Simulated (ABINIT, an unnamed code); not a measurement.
## How the form of the self-energy moves the gap of ZnCl2 (P4_2/nmc)

How much does the gap of ZnCl2 (P4_2/nmc) depend on the approximation to the self-energy?

Method: LDA and many-body steps on it, plane waves, in ABINIT 10.8.3.

This is a report of a sequence of runs, with most program output left out.

The database entry behind the starting cell has ideal inner coordinates that were not refined, so it need not match the best structure at ambient conditions.

### 1. The structure

The structure is tetragonal, space group P4_2/nmc (No. 137). The conventional cell has a = 3.700 Å, b = 3.700 Å, c = 10.670 Å, α = 90.00°, β = 90.00°, γ = 90.00°. Nearest to Zn lie 4 Cl at 2.28 Å. Nearest to Cl lie 2 Zn at 2.28 Å. Farther neighbours and most contacts between anions are not listed.

Structure file:

```cif
data_structure
_symmetry_space_group_name_H-M 'P4_2/nmc:1'
_symmetry_Int_Tables_number 137
_cell_length_a 3.7000
_cell_length_b 3.7000
_cell_length_c 10.6700
_cell_angle_alpha 90.000
_cell_angle_beta 90.000
_cell_angle_gamma 90.000
_cell_volume 146.07
loop_
_atom_site_label
_atom_site_type_symbol
_atom_site_symmetry_multiplicity
_atom_site_Wyckoff_symbol
_atom_site_fract_x
_atom_site_fract_y
_atom_site_fract_z
_atom_site_occupancy
Zn1 Zn 2 a 0.00000 0.00000 0.00000 1
Cl1 Cl 4 d 0.00000 0.50000 0.12500 1
```

The cell and positions come from the Crystallography Open Database and are kept as given unless a step says otherwise.

### 2. Empty states on the mesh, 4×4×1 mesh, 516 bands

This step: ABINIT 10.8.3; DFT, LDA, plane waves, norm-conserving pseudopotentials.

The sums over transitions need many empty states on a uniform mesh; this step solves for them.

Input file run.abi:

```
acell 3*1.0 Angstrom
rprim 
  3.700000000000 0.000000000000 0.000000000000
  0.000000000000 3.700000000000 0.000000000000
  0.000000000000 0.000000000000 10.670000000000
ntypat 2
znucl 30 17
natom 6
typat 1 1 2 2 2 2
xred 
  0.000000000000 0.000000000000 0.000000000000
  0.500000000000 0.500000000000 0.500000000000
  0.000000000000 0.500000000000 0.125000000000
  0.000000000000 0.500000000000 0.625000000000
  0.500000000000 0.000000000000 0.375000000000
  0.500000000000 0.000000000000 0.875000000000
pp_dirpath "pseudos"
pseudos "Zn.upf, Cl.upf"
ecut 30
ngkpt 4 4 1
nshiftk 1
shiftk 0 0 0
kptopt 1
chksymbreak 0
iscf -2
irdden 1
istwfk *1
nband 516
nbdbuf 46
tolwfr 1e-09
nstep 60
prtvol 0
indata_prefix "in"
outdata_prefix "out"
tmpdata_prefix "tmp"
```

On the command line:

```
OMP_NUM_THREADS=1 mpirun -n 4 abinit run.abi > log
```

The job ended after 27 min (4 MPI ranks of Intel Xeon Platinum 8259CL at 2.50GHz (Skylake/Cascade Lake), shared host; peak memory 0.75 GiB; 1.8 h of CPU time).

This step gave:

- gap: 3.511 eV
- k of the valence top: 0, 0, 0
- k of the conduction bottom: 0, 0, 0
- least direct gap: 3.511 eV
- k points computed: 6
- lowest point of the top converged band, above the valence top: 114.1518 eV

On this mesh the gap is 3.511 eV.

The density comes from a self-consistent run that is not shown.

### 3. Screening, 4×4×1 mesh, 211 bands, screening to 141.5 eV

The RPA dielectric matrix is built and inverted for each q.

This step: RPA screening on LDA, plane waves, norm-conserving pseudopotentials.

run.abi: that of step 2 with these lines changed.

```diff
@@ -24,10 +24,11 @@
 chksymbreak 0
-iscf -2
-irdden 1
 istwfk *1
-nband 516
-nbdbuf 46
-tolwfr 1e-09
-nstep 60
-prtvol 0
+occopt 1
+irdwfk 1
+optdriver 3
+nband 211
+ecuteps 5.2
+inclvkb 2
+awtr 1
+symchi 1
 indata_prefix "in"
```

Elapsed: 12 min, on 4 MPI ranks; peak memory 3.1 GiB; 48 min of CPU time.

This step gave:

| Quantity | Value |
| --- | --- |
| ε∞ with local fields, on this mesh, along the program's q direction | 3.291 |
| the same without local fields | 3.822 |
| plasma frequency | 25.34 eV |
| plane waves in the screening matrix | 545 |

Local fields lower ε∞ by 14 %. On a Γ-centred mesh this coarse the value itself is usually too large, while a short band sum pulls it down.

### 4. G0W0, Godby-Needs plasmon pole

The self-energy is evaluated for the states that the input lists, and the levels follow from it, in one-shot runs by the linearised quasiparticle equation.

This step: G0W0 on LDA, plane waves, norm-conserving pseudopotentials.

run.abi: that of step 3 with these lines changed.

```diff
@@ -27,8 +27,15 @@
 irdwfk 1
-optdriver 3
+optdriver 4
 nband 211
+gwcalctyp 0
+ecutsigx 30
+symsigma 1
+nkptgw 1
+kptgw 
+  0.0000000000 0.0000000000 0.0000000000
+bdgw 
+  33 36
 ecuteps 5.2
-inclvkb 2
-awtr 1
-symchi 1
+irdscr 1
+ppmodel 1
 indata_prefix "in"
```

The job ended after 52 s (4 MPI ranks; peak memory 2.6 GiB; 3.4 min of CPU time).

Numbers from this step:

- G0W0 gap on the points computed: 6.204 eV
- starting gap on the mesh: 3.511 eV
- k of the valence top: 0, 0, 0
- k of the conduction bottom: 0, 0, 0
- Z at the valence top: 0.795
- Z at the conduction bottom: 0.835
- least direct G0W0 gap on the computed points: 6.204 eV

The gap on the mesh goes from 3.51 eV to 6.20 eV, a correction of +2.69 eV.

### 5. G0W0, von der Linden-Horsch plasmon pole

run.abi: that of step 4 with these lines changed.

```diff
@@ -39,3 +39,3 @@
 irdscr 1
-ppmodel 1
+ppmodel 3
 indata_prefix "in"
```

It took 54 s on 4 MPI ranks; peak memory 2.3 GiB; 3.6 min of CPU time.

This step gave:

| Property | Result |
| --- | --- |
| G0W0 gap on the points computed | 6.355 eV |
| starting gap on the mesh | 3.511 eV |
| k of the valence top | 0, 0, 0 |
| k of the conduction bottom | 0, 0, 0 |
| Z at the valence top | 0.863 |
| Z at the conduction bottom | 0.892 |
| least direct G0W0 gap on the computed points | 6.355 eV |

Against G0W0 in ABINIT (4×4×1 mesh, 211 bands, screening to 141.5 eV, Godby-Needs plasmon pole), the gap moves by +0.151 eV.

### 6. G0W0, Engel-Farid plasmon pole

run.abi: that of step 5 with these lines changed.

```diff
@@ -39,3 +39,3 @@
 irdscr 1
-ppmodel 3
+ppmodel 4
 indata_prefix "in"
```

Wall time 53 s (4 MPI ranks); peak memory 2.3 GiB.

Numbers from this step:

```yaml
g0w0_gap_on_the_points_computed: 6.225 eV
starting_gap_on_the_mesh: 3.511 eV
k_of_the_valence_top: 0, 0, 0
k_of_the_conduction_bottom: 0, 0, 0
least_direct_g0w0_gap_on_the_computed_points: 6.225 eV
```

Against G0W0 in ABINIT (4×4×1 mesh, 211 bands, screening to 141.5 eV, Godby-Needs plasmon pole), the gap moves by +0.021 eV.

### 7. One-shot Hartree-Fock

This step: one-shot Hartree-Fock on LDA, plane waves, norm-conserving pseudopotentials.

run.abi: that of step 6 with these lines changed.

```diff
@@ -28,4 +28,4 @@
 optdriver 4
-nband 211
-gwcalctyp 0
+nband 38
+gwcalctyp 5
 ecutsigx 30
@@ -37,5 +37,4 @@
   33 36
-ecuteps 5.2
-irdscr 1
-ppmodel 4
+ixc_sigma 40
+fftgw 31
 indata_prefix "in"
```

Elapsed: 9.4 s, on 4 MPI ranks; peak memory 0.92 GiB; 36 s of CPU time.

Numbers from this step:

```yaml
quasiparticle_gap_on_the_points_computed: 12.84 eV
starting_gap_on_the_mesh: 3.511 eV
k_of_the_valence_top: 0, 0, 0
k_of_the_conduction_bottom: 0, 0, 0
least_direct_quasiparticle_gap_on_the_computed_points: 12.84 eV
```

Against G0W0 in ABINIT (4×4×1 mesh, 211 bands, screening to 141.5 eV, Godby-Needs plasmon pole), the gap moves by +6.637 eV.

### 8. Side by side

Times are wall times on 4 MPI ranks of Intel Xeon Platinum 8259CL at 2.50GHz (Skylake/Cascade Lake), shared host. The host was busy with other work, so they are no guide to cost. A run's time includes the screening step that it read.

```
                                     run   mesh  bands  screening cutoff (eV)  DFT gap (eV)  gap on the mesh (eV)  direct (eV)  ε∞ used    time
          G0W0, Godby-Needs plasmon pole  4×4×1    211                  141.5         3.511                 6.204        6.204     3.29  13 min
G0W0, von der Linden-Horsch plasmon pole  4×4×1    211                  141.5         3.511                 6.355        6.355     3.29  13 min
          G0W0, Engel-Farid plasmon pole  4×4×1    211                  141.5         3.511                 6.225        6.225     3.29  13 min
                   one-shot Hartree-Fock  4×4×1      -                      -         3.511                12.841       12.841        -   9.4 s
```

### 9. What came out

```
G0W0, Godby-Needs plasmon pole           : 6.204 eV
G0W0, von der Linden-Horsch plasmon pole : 6.355 eV
G0W0, Engel-Farid plasmon pole           : 6.225 eV
one-shot Hartree-Fock                    : 12.841 eV
known limits                             : not at the basis limit; d shell near the gap, gap tends to lie low; coarse k mesh
```

In words: G0W0, von der Linden-Horsch plasmon pole: +0.151 eV against G0W0, Godby-Needs plasmon pole. G0W0, Engel-Farid plasmon pole: +0.021 eV against G0W0, Godby-Needs plasmon pole. One-shot Hartree-Fock: +6.637 eV against G0W0, Godby-Needs plasmon pole. Bare exchange alone opens the gap to 12.84 eV; against G0W0, correlation takes back 6.64 eV. Bands and cutoff are finite, so the gap is not at the basis limit. The miss can reach some tenths of an eV and take either sign; the mesh is an error of its own. In the G0W0 runs levels were corrected at 1 k point alone, so a gap called «on the mesh» is the least over those, and an edge elsewhere would be missed. The 4×4×1 mesh is coarse for this cell, which bears on the long-range parts of exchange and screening. A d shell, filled or nearly so, lies near the gap. One-shot GW converges very slowly in bands there, not always from below, and on a semilocal start the gap tends to come out low; starts rich in exact exchange can overshoot instead.

[Paths, hosts, dates, memory and timing lines, banners, echoed tables and standing remarks are left out of the program output.]

[Logs are printed without paths, hosts, clocks, repeated set-up lines and the standing remarks that a program may print on its own settings, such as how far it seeks lower states.]

[Runs of the session that timed out or met a known fault of the program may be left out.]

[Hosts, paths, dates, database ids (printed as entryN), source tags and the programs' standing remarks are cut or masked in the printed files.]

[G0W0 gaps are taken among the corrected bands and points alone; a level outside them can change the order at an edge.]

[Where the unnamed code stands beside ABINIT at settings called matched, ABINIT's density can come from a denser mesh and the files from another edition; pairs whose starting gaps differed by over 0.03 eV were left out, so agreement reads better than it is.]
